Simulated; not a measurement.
## Charge state +3 of V_P in BP (F-43m)

One charge state (+3) of a vacancy in BP (F-43m), run in a cell of 64 host atoms with 1 P taken out.

Main program and level: unnamed code; plane-wave PAW DFT, r2SCAN; relaxation and single points of a defect supercell at fixed charge in a uniform background.

## (1) Set-up

The cell holds 63 atoms: 32 B and 31 P. Its edges and angles: a = 9.073 Å, b = 9.073 Å, c = 9.073 Å, α = 90.0°, β = 90.0°, γ = 90.0°. It derives from BP (space group F-43m). Nearest the centre at fractional (0.375, 0.375, 0.625): B26 at 1.96 Å, B41 at 1.96 Å, B12 at 1.96 Å, B56 at 1.96 Å, P14 at 3.21 Å, P13 at 3.21 Å, P15 at 3.21 Å, P7 at 3.21 Å. The cell carries charge +3.

Coordinates:

```xyz
63
Lattice="9.0727 0.0000 0.0000 0.0000 0.0000 -9.0727 0.0000 9.0727 0.0000" Properties=species:S:1:pos:R:3 pbc="T T T"
B     0.0000    0.0000    0.0000
B     0.0000    2.2682   -2.2682
B     2.2682    2.2682    0.0000
B     2.2682    0.0000   -2.2682
P     1.1341    1.1341   -1.1341
P     1.1341    3.4023   -3.4023
P     3.4023    3.4023   -1.1341
P     3.4023    1.1341   -3.4023
B     0.0000    4.5364    0.0000
B     0.0000    6.8046   -2.2682
B     2.2682    6.8046    0.0000
B     2.2682    4.5364   -2.2682
P     1.1341    5.6705   -1.1341
P     1.1341    7.9386   -3.4023
P     3.4023    7.9386   -1.1341
B     0.0000    0.0000   -4.5364
B     0.0000    2.2682   -6.8046
B     2.2682    2.2682   -4.5364
B     2.2682    0.0000   -6.8046
P     1.1341    1.1341   -5.6705
P     1.1341    3.4023   -7.9386
P     3.4023    3.4023   -5.6705
P     3.4023    1.1341   -7.9386
B     0.0000    4.5364   -4.5364
B     0.0000    6.8046   -6.8046
B     2.2682    6.8046   -4.5364
B     2.2682    4.5364   -6.8046
P     1.1341    5.6705   -5.6705
P     1.1341    7.9386   -7.9386
P     3.4023    7.9386   -5.6705
P     3.4023    5.6705   -7.9386
B     4.5364    0.0000    0.0000
B     4.5364    2.2682   -2.2682
B     6.8046    2.2682    0.0000
B     6.8046    0.0000   -2.2682
P     5.6705    1.1341   -1.1341
P     5.6705    3.4023   -3.4023
P     7.9386    3.4023   -1.1341
P     7.9386    1.1341   -3.4023
B     4.5364    4.5364    0.0000
B     4.5364    6.8046   -2.2682
B     6.8046    6.8046    0.0000
B     6.8046    4.5364   -2.2682
P     5.6705    5.6705   -1.1341
P     5.6705    7.9386   -3.4023
P     7.9386    7.9386   -1.1341
P     7.9386    5.6705   -3.4023
B     4.5364    0.0000   -4.5364
B     4.5364    2.2682   -6.8046
B     6.8046    2.2682   -4.5364
B     6.8046    0.0000   -6.8046
P     5.6705    1.1341   -5.6705
P     5.6705    3.4023   -7.9386
P     7.9386    3.4023   -5.6705
P     7.9386    1.1341   -7.9386
B     4.5364    4.5364   -4.5364
B     4.5364    6.8046   -6.8046
B     6.8046    6.8046   -4.5364
B     6.8046    4.5364   -6.8046
P     5.6705    5.6705   -5.6705
P     5.6705    7.9386   -7.9386
P     7.9386    7.9386   -5.6705
P     7.9386    5.6705   -7.9386
```

The host's dielectric constants go in as inputs: 9.31 for the electrons alone, 9.42 with the ions, computed on the host (DFPT, PBEsol, on the r2SCAN cell), and a cell off the functional's own equilibrium shifts the ionic part.

The cell's shortest repeat is 9.1 Å.

## (2) Relaxation, r2SCAN

Each atom starts 0.05 Å or so off its site in a random direction: a symmetric start keeps its symmetry, and would miss off-centre moves and Jahn–Teller distortions. Forces are taken at one point at (¼, ¼, ¼). The cell holds 3 electrons fewer than the neutral one, with a uniform background that keeps it neutral on the whole.

qp3.relax/input.yaml reads:

```yaml
crystal:
  lattice:
    - [4.53637082, 0.0, 0.0]
    - [0.0, 0.0, -4.53637082]
    - [0.0, 4.53637082, 0.0]
  atoms:
    - { symbol: B, position: [0.0, 0.0, 0.0] }
    - { symbol: B, position: [0.0, 0.5, 0.5] }
    - { symbol: B, position: [0.5, 0.0, 0.5] }
    - { symbol: B, position: [0.5, 0.5, 0.0] }
    - { symbol: P, position: [0.25, 0.25, 0.25] }
    - { symbol: P, position: [0.25, 0.75, 0.75] }
    - { symbol: P, position: [0.75, 0.25, 0.75] }
    - { symbol: P, position: [0.75, 0.75, 0.25] }
  supercell: [2, 2, 2]
  defects: [{ vacancy: 15 }]
total_charge: 3
basis:
  ecutwfc: 500
  xc_grid: 2
hamiltonian:
  xc: r2scan
  pseudopotentials: { kind: paw, paw: { folder: soft_1 } }
kpoints:
  mp_grid: { grid: [1, 1, 1], shift: [0.25, 0.25, 0.25] }
scf:
  occupations: { method: fixed }
  max_iter: 60
output:
  forces: true
  charged_corrections: { epsilon: 9.31, static_epsilon: 9.42 }
relax:
  f_tol: 0.02
  max_steps: 80
  random_displacement: { amplitude: 0.05, seed: 8448 }
checkpoint:
  write: "../qp3.relax.run"
  compress: false
  write_wavefunctions: true
  write_every: 100000
```

On the command line:

```
$ dft run input.yaml --threads 4 --pin off --max-ram 7536MiB --backend cpu --events-out ev --progress --plain --runs-dir out
```

Numbers of over 12 decimals in the logs are rounded to 6 here.

The program printed:

```text
[... repeated set-up lines and file paths are left out, and long positions are rounded to six places ...]
Engine: dft, aarch64-unknown-linux-gnu
Pseudopotentials: kind: paw
Pseudopotential: B, paw, valence charge 3, recommended cutoff 500 eV (meta_gga), soft_1/B.paw
Pseudopotential: P, paw, valence charge 5, recommended cutoff 500 eV (meta_gga), soft_1/P.paw
Functional definition: r2SCAN
  parameter k0 = 0.174
  parameter k1 = 0.065
  parameter a1 = 4.9479
  exchange = r2scan_x(k0 = k0, k1 = k1, a1 = a1)
  correlation = r2scan_c
Crystal: 63 atoms, lattice volume = 746.819 Å³
Basis set: ecut = 500 eV, 18949 PW (Γ), exchange–correlation on 144×144×144 points (8 copies of the dense FFT grid, shifted against one another)
Bands: 187, of which v1, the nominal top of the filled ones, is band 124 counted from 1 (123 counted from 0)
Symmetry: 1 space group operations
k-points: 1
Non-local potential: B, projectors of the file, l = 0: 2, l = 1: 2, l = 2: 1
Non-local potential: P, projectors of the file, l = 0: 2, l = 1: 2, l = 2: 1
PAW form: soft (Blöchl's): semilocal exchange-correlation on the pseudo side does not see the compensation charge
PAW frozen core: B, regenerated for the run's functional (the file was generated under x = pbe(κ = 0.804, μ = 0.219515), c = pbe(β = 0.066725))
PAW frozen core: P, regenerated for the run's functional (the file was generated under x = pbe(κ = 0.804, μ = 0.219515), c = pbe(β = 0.066725))
PAW one-centre angular grid: B, 302 points (default); XC on 223 of its mesh's 2233 points in the sphere
PAW one-centre angular grid: P, 302 points (default); XC on 160 Gauss nodes
Initial density: superposition of atomic densities (chi_scale 0.1, normalization cell, long waves kept (reshape's long-wave potential 0.02 eV rms))
Initial wavefunctions: pseudopotential atomic-orbital guess
Functional: x = r2scan, c = r2scan; τ floored in thin density (d = 2e-4 eV/Å³)
SCF iter   1: F=—  HF=-28605.590159 eV  |F-HF|=—  |Δ(HF+E_count)|=         —  Δρ=8.69e-2  dr2=6.75e1  dr2_τ=6.23e0  ethr=3.10e-3  ⟨swp⟩=6.0  Hψ=728  notcnv=0  defer=59
preconditioner: auto → Resta (q_TF=auto, 2.270 Å⁻¹)  ε∞=4.5  [insulator: Δε(μ)=0.215 eV  Ē_g=11.494 eV  n_scr=146 (ndim 8)  ℏωp=21.4 eV  f_vac=0.000  ε∞_Penn≈4.5]
SCF iter   2: F=—  HF=-28594.335201 eV  |F-HF|=—  |Δ(HF+E_count)|=    1.13e1  Δρ=4.17e-2  dr2=1.30e1  dr2_τ=3.54e-1  ethr=3.10e-3  ⟨swp⟩=3.0  Hψ=325  notcnv=0  defer=61
SCF iter   3: F=—  HF=-28593.264505 eV  |F-HF|=—  |Δ(HF+E_count)|=    1.07e0  Δρ=1.40e-2  dr2=2.05e0  dr2_τ=8.56e-2  ethr=3.10e-3  ⟨swp⟩=3.0  Hψ=226  notcnv=0  defer=61
SCF iter   4: F=—  HF=-28593.149231 eV  |F-HF|=—  |Δ(HF+E_count)|=   1.15e-1  Δρ=4.22e-3  dr2=1.97e-1  dr2_τ=6.21e-3  ethr=8.28e-4  ⟨swp⟩=2.0  Hψ=199  notcnv=0  defer=61
SCF iter   5: F=—  HF=-28593.158252 eV  |F-HF|=—  |Δ(HF+E_count)|=   9.02e-3  Δρ=3.39e-3  dr2=1.32e-1  dr2_τ=3.88e-3  ethr=7.95e-5  ⟨swp⟩=4.0  Hψ=332  notcnv=0  defer=61
SCF iter   6: F=—  HF=-28593.154995 eV  |F-HF|=—  |Δ(HF+E_count)|=   3.26e-3  Δρ=1.61e-3  dr2=2.27e-2  dr2_τ=6.40e-4  ethr=5.34e-5  ⟨swp⟩=3.0  Hψ=207  notcnv=0  defer=61
SCF iter   7: F=—  HF=-28593.154253 eV  |F-HF|=—  |Δ(HF+E_count)|=   7.42e-4  Δρ=7.91e-4  dr2=5.31e-3  dr2_τ=1.07e-4  ethr=9.14e-6  ⟨swp⟩=2.0  Hψ=130  notcnv=0  defer=61
SCF iter   8: F=—  HF=-28593.154559 eV  |F-HF|=—  |Δ(HF+E_count)|=   3.06e-4  Δρ=1.92e-4  dr2=2.55e-4  dr2_τ=9.02e-6  ethr=2.14e-6  ⟨swp⟩=2.0  Hψ=236  notcnv=0  defer=61
SCF iter   9: F=—  HF=-28593.154596 eV  |F-HF|=—  |Δ(HF+E_count)|=   3.67e-5  Δρ=7.12e-5  dr2=4.35e-5  dr2_τ=1.22e-6  ethr=1.03e-7  ⟨swp⟩=2.0  Hψ=217  notcnv=0  defer=61
SCF iter  10: F=-28593.154594 eV  HF=-28593.154596 eV  |F-HF|=2.42e-6  |Δ(HF+E_count)|=   3.59e-7  Δρ=1.82e-5  dr2=4.15e-6  dr2_τ=1.41e-7  ethr=4.03e-9  ⟨swp⟩=5.0  Hψ=588  notcnv=0
SCF 1 converged in 10 iterations: F = -28593.154594 eV  dr2 = 4.15e-6
  greatest PAW one-centre occupation: 0.765 electrons in one spin orbital (limit 2), on the P atom at site 30 (counted from 0), in its partial waves of l = 0
relax step   1: F+E_penalty+E_count = -28593.15459394 eV  Δ(F+E_penalty+E_count) = +0.000e0 eV  max|allowed force component| = 2.074e0 eV/Å  Δτ_max = 0.0000 Å  (10 SCF iters, dr2 threshold 1.00e-5 eV, accepted)
[... the SCF cycles and remarks between the steps are left out from here to the last step ...]
relax step   2: F+E_penalty+E_count = -28594.78240056 eV  Δ(F+E_penalty+E_count) = -1.628e0 eV  max|allowed force component| = 1.073e0 eV/Å  Δτ_max = 0.1122 Å  (6 SCF iters, dr2 threshold 1.00e-4 eV, accepted)
relax step   3: F+E_penalty+E_count = -28595.07629083 eV  Δ(F+E_penalty+E_count) = -2.939e-1 eV  max|allowed force component| = 5.916e-1 eV/Å  Δτ_max = 0.1260 Å  (6 SCF iters, dr2 threshold 7.19e-5 eV, accepted)
relax step   4: F+E_penalty+E_count = -28595.32304953 eV  Δ(F+E_penalty+E_count) = -2.468e-1 eV  max|allowed force component| = 1.101e-1 eV/Å  Δτ_max = 0.0427 Å  (4 SCF iters, dr2 threshold 9.36e-5 eV, accepted)
relax step   5: F+E_penalty+E_count = -28595.33179588 eV  Δ(F+E_penalty+E_count) = -8.746e-3 eV  max|allowed force component| = 8.535e-2 eV/Å  Δτ_max = 0.0184 Å  (7 SCF iters, dr2 threshold 7.58e-7 eV, accepted)
relax step   6: F+E_penalty+E_count = -28595.42549778 eV  Δ(F+E_penalty+E_count) = -9.370e-2 eV  max|allowed force component| = 4.578e-1 eV/Å  Δτ_max = 0.1026 Å  (10 SCF iters, dr2 threshold 4.55e-7 eV, accepted)
relax step   7: F+E_penalty+E_count = -28595.57349723 eV  Δ(F+E_penalty+E_count) = -1.480e-1 eV  max|allowed force component| = 1.299e0 eV/Å  Δτ_max = 0.1935 Å  (6 SCF iters, dr2 threshold 1.00e-4 eV, accepted)
relax step   8: F+E_penalty+E_count = -28595.82831452 eV  Δ(F+E_penalty+E_count) = -2.548e-1 eV  max|allowed force component| = 3.873e-1 eV/Å  Δτ_max = 0.1028 Å  (5 SCF iters, dr2 threshold 1.00e-4 eV, accepted)
relax step   9: F+E_penalty+E_count = -28595.90323807 eV  Δ(F+E_penalty+E_count) = -7.492e-2 eV  max|allowed force component| = 1.161e-1 eV/Å  Δτ_max = 0.0633 Å  (5 SCF iters, dr2 threshold 1.33e-5 eV, accepted)
relax step  10: F+E_penalty+E_count = -28595.90702777 eV  Δ(F+E_penalty+E_count) = -3.790e-3 eV  max|allowed force component| = 7.303e-2 eV/Å  Δτ_max = 0.0229 Å  (6 SCF iters, dr2 threshold 1.20e-6 eV, accepted)
relax step  11: F+E_penalty+E_count = -28595.90910819 eV  Δ(F+E_penalty+E_count) = -2.080e-3 eV  max|allowed force component| = 5.069e-3 eV/Å  Δτ_max = 0.0083 Å  (5 SCF iters, dr2 threshold 4.79e-7 eV, accepted)
iter 1 solved again at ethr=9.84e-11 eV; its pass at ethr=3.10e-3 eV (dr2=2.44e-7 eV) is discarded
SCF iter   1: F=—  HF=-28595.909108 eV  |F-HF|=—  |Δ(HF+E_count)|=         —  Δρ=3.75e-6  dr2=2.45e-7  dr2_τ=5.24e-9  ethr=9.84e-11  ⟨swp⟩=1.0  Hψ=436  notcnv=0  defer=61
SCF iter   2: F=—  HF=-28595.909108 eV  |F-HF|=—  |Δ(HF+E_count)|=   3.39e-8  Δρ=2.49e-6  dr2=1.21e-7  dr2_τ=7.29e-10  ethr=9.84e-11  ⟨swp⟩=1.0  Hψ=128  notcnv=0  defer=61
SCF iter   3: F=-28595.909108 eV  HF=-28595.909108 eV  |F-HF|=1.25e-9  |Δ(HF+E_count)|=   3.21e-8  Δρ=7.26e-7  dr2=8.04e-9  dr2_τ=5.27e-10  ethr=4.03e-11  ⟨swp⟩=4.0  Hψ=520  notcnv=0
SCF 12 converged in 3 iterations: F = -28595.909108 eV  dr2 = 8.04e-9
relax step  12: F+E_penalty+E_count = -28595.90910823 eV  Δ(F+E_penalty+E_count) = -3.899e-8 eV  max|allowed force component| = 5.121e-3 eV/Å  Δτ_max = 0.0000 Å  (3 SCF iters, accepted)
NSCF: frozen V_eff on 1 k-points
the band table was solved once a step of the walk had ended and its energy, with any forces and stress, was formed, with the checks that follow a solve (1116 applications of the Hamiltonian). They found nothing against the state; [...]
iter 1 solved again at ethr=3.27e-12 eV; its pass at ethr=3.10e-3 eV (dr2=8.10e-9 eV) is discarded
SCF iter   1: F=—  HF=-28595.909108 eV  |F-HF|=—  |Δ(HF+E_count)|=         —  Δρ=7.28e-7  dr2=8.06e-9  dr2_τ=5.30e-10  ethr=3.27e-12  ⟨swp⟩=1.0  Hψ=523  notcnv=0
SCF iter   2: F=-28595.909108 eV  HF=-28595.909108 eV  |F-HF|=6.77e-10  |Δ(HF+E_count)|=  2.22e-10  Δρ=3.97e-7  dr2=2.48e-9  dr2_τ=3.44e-11  ethr=3.25e-12  ⟨swp⟩=3.0  Hψ=364  notcnv=0
SCF 13 converged in 2 iterations: F = -28595.909108 eV  dr2 = 2.48e-9
NSCF: frozen V_eff on 1 k-points
the band table was solved once a step of the walk had ended and its energy, with any forces and stress, was formed, with the checks that follow a solve (675 applications of the Hamiltonian). They found nothing against the state; [...]
SCF converged after 2 iterations
Free energy (F): -28595.909108 eV
Harris-Foulkes:  -28595.909108 eV  (|F-HF|=6.77e-10)
Internal energy: -28595.909108 eV  (E = F + TS)
E sigma→0 (E₀):  -28595.909108 eV
Fermi energy:    8.259201 eV
--- Per-component energies (eV) ---
  E_band       = 507.525059
  E_kinetic    = 3733.970002
  E_local      = -2299.623199  (includes V_loc(G=0)·N_el)
  E_nonlocal   = 1210.677286
  E_hartree    = 699.643399
  E_xc         = -3144.440724
  E_vxc        = -3371.919427  (∫ρ·V_xc dr)
  E_paw        = -20092.137252  (= ΣΔE_a)
  E_vpaw       = -317.717162  (= ΣTr[D̂ρ^β])
  E_aug_tail   = 0.000009  (compensation charges beyond the density's cutoff)
  E_vtau       = 152.851386  (kinetic-family band-sum trace: ∫τ·v_τ [+ j·A + Jᵃ·Aᵃ] dr)
  E_ewald      = -8700.592369
  E_core_change = -3.406261  (= ΣΔE_core)
  E_smearing   = -0.000000  (= −TS)
  E_closure    = 0.000000  (closes the sum)
  E_deformation_potential = 47.762260  (in the stress; not in F)
  Σ components = -28595.909108   (vs F -28595.909108, Δ=0.00e0)
--- Forces (eV/Å), atoms counted from 1 ---
  atom   1  B      0.00082284     0.00012486     0.00027997
  atom   2  B     -0.00013847     0.00009379    -0.00156046
  [... 4 atoms left out ...]
  atom   7  P      0.00512913     0.00130258    -0.00076502
  [... 4 atoms left out ...]
  atom  12  B     -0.00110371    -0.00153725     0.00330526
  atom  13  P      0.00096929     0.00215767     0.00055178
  atom  14  P     -0.00013233     0.00082558    -0.00001333
  atom  15  P     -0.00158188    -0.00071730    -0.00094568
  [... 10 atoms left out ...]
  atom  26  B      0.00219392     0.00135433    -0.00152377
  [... 1 atom left out ...]
  atom  28  P     -0.00181187    -0.00051366    -0.00176982
  [... 12 atoms left out ...]
  atom  41  B     -0.00136909    -0.00047643     0.00319078
  [... 2 atoms left out ...]
  atom  44  P     -0.00105457    -0.00090433    -0.00102500
  [... 11 atoms left out ...]
  atom  56  B      0.00184762     0.00362275    -0.00207038
  [... 7 atoms left out ...]
  max |Σ_I F_I| component: 2.09e-3 eV/Å
--- Charged-cell corrections in eV (Makov–Payne, q = +3.000 e, ε = 9.420) ---
  F (periodic)     = -28595.909108  (uncorrected; the corrections below are reported, never added to it)
  E_corr1          = +2.151195  (monopole, q²α_M/2εL)
  F Makov-Payne    = -28593.757913  (F + E_corr1; no measured alignment; for a localised charge, not one spread in a band: unchecked)
  no potential alignment in this run, which stands beside a crystal: run the host's input off dft write-host-input, and read the two finished runs by dft place-levels (neither reads a slab, a wire or a sheet, whose cell leaves a vacuum)
--- Band table (eV) ---
  k-point 0: bands = ["-6.9866", "-6.2733", "-6.2733", "-6.1100", [... 179 left out ...] "15.0382", "15.0661", "15.1568", "15.1568"]
--- Relaxed structure (12 steps of the walk, 12 accepted, 0 SCFs on fresh bases) ---
  F+E_penalty+E_count = -28595.90910823 eV   max|allowed force component| = 5.121e-3 eV/Å
  atoms:
    - { symbol: B, position: [-0.000139, -0.000888, -0.000374] }
    - { symbol: B, position: [-0.001845, 0.246797, 0.247855] }
    [... 4 atoms left out ...]
    - { symbol: P, position: [0.378053, 0.123356, 0.373801] }
    [... 4 atoms left out ...]
    - { symbol: B, position: [0.225463, 0.224751, 0.475174] }
    - { symbol: P, position: [0.124109, 0.123368, 0.627778] }
    - { symbol: P, position: [0.124005, 0.371552, 0.876239] }
    - { symbol: P, position: [0.372350, 0.123242, 0.876250] }
    [... 10 atoms left out ...]
    - { symbol: B, position: [0.226126, 0.523992, 0.774466] }
    [... 1 atom left out ...]
    - { symbol: P, position: [0.124022, 0.625764, 0.622023] }
    [... 12 atoms left out ...]
    - { symbol: B, position: [0.524794, 0.225402, 0.774480] }
    [... 2 atoms left out ...]
    - { symbol: P, position: [0.626557, 0.123235, 0.622041] }
    [... 11 atoms left out ...]
    - { symbol: B, position: [0.524755, 0.523992, 0.475823] }
    [... 7 atoms left out ...]
```

The job ended after 2.1 min (4 threads of Arm Neoverse V1, shared host; peak memory 1.4 GiB).

The steps of the relaxation:

```csv
step,energy less that of the first step (eV),largest force component (eV/Å)
1,0.0000,2.0740
2,-1.6278,1.0726
3,-1.9217,0.5916
4,-2.1685,0.1101
5,-2.1772,0.0854
6,-2.2709,0.4578
7,-2.4189,1.2989
8,-2.6737,0.3873
9,-2.7486,0.1161
10,-2.7524,0.0730
11,-2.7545,0.0051
12,-2.7545,0.0051
```

The atoms that moved most (Å, from the sites as typed, ahead of the random displacement, the mean shift of all atoms taken out):

```csv
atom,dx,dy,dz,length
B12,-0.224,-0.224,0.224,0.388
B41,0.223,0.223,0.218,0.384
B26,-0.218,0.223,-0.223,0.383
B56,0.223,-0.218,-0.223,0.383
P45,0.012,0.012,-0.036,0.040
P30,0.035,0.013,-0.013,0.039
P60,0.012,0.035,-0.013,0.039
B2,-0.019,-0.019,0.024,0.035
```

The largest force component ends at 0.0051 eV/Å, within the tolerance of 0.02 eV/Å. The energy fell by 2.75 eV, counted from the randomly displaced start.

The atoms nearest to the centre after the run:

```csv
atom,distance (Å)
B26,2.343
B56,2.346
B41,2.351
B12,2.355
P28,3.219
P6,3.221
P22,3.221
P30,3.221
P14,3.222
P60,3.223
P13,3.224
P37,3.226
P45,3.226
P7,3.226
P15,3.227
P44,3.229
```

[end of part 1 of 2]

[Logs are printed without paths, hosts, clocks, repeated set-up lines and the standing remarks that a program may print on its own settings, such as how far it seeks lower states.]

[Hosts, paths, dates, database ids (printed as entryN), source tags and the programs' standing remarks are cut or masked in the printed files.]

[A defect's name tells the site on which it was built; relaxed atoms can leave that site.]

[For some hosts the program warned that the k-mesh of the response run may be too coarse for force constants and the static dielectric constant; such warnings are not shown here.]
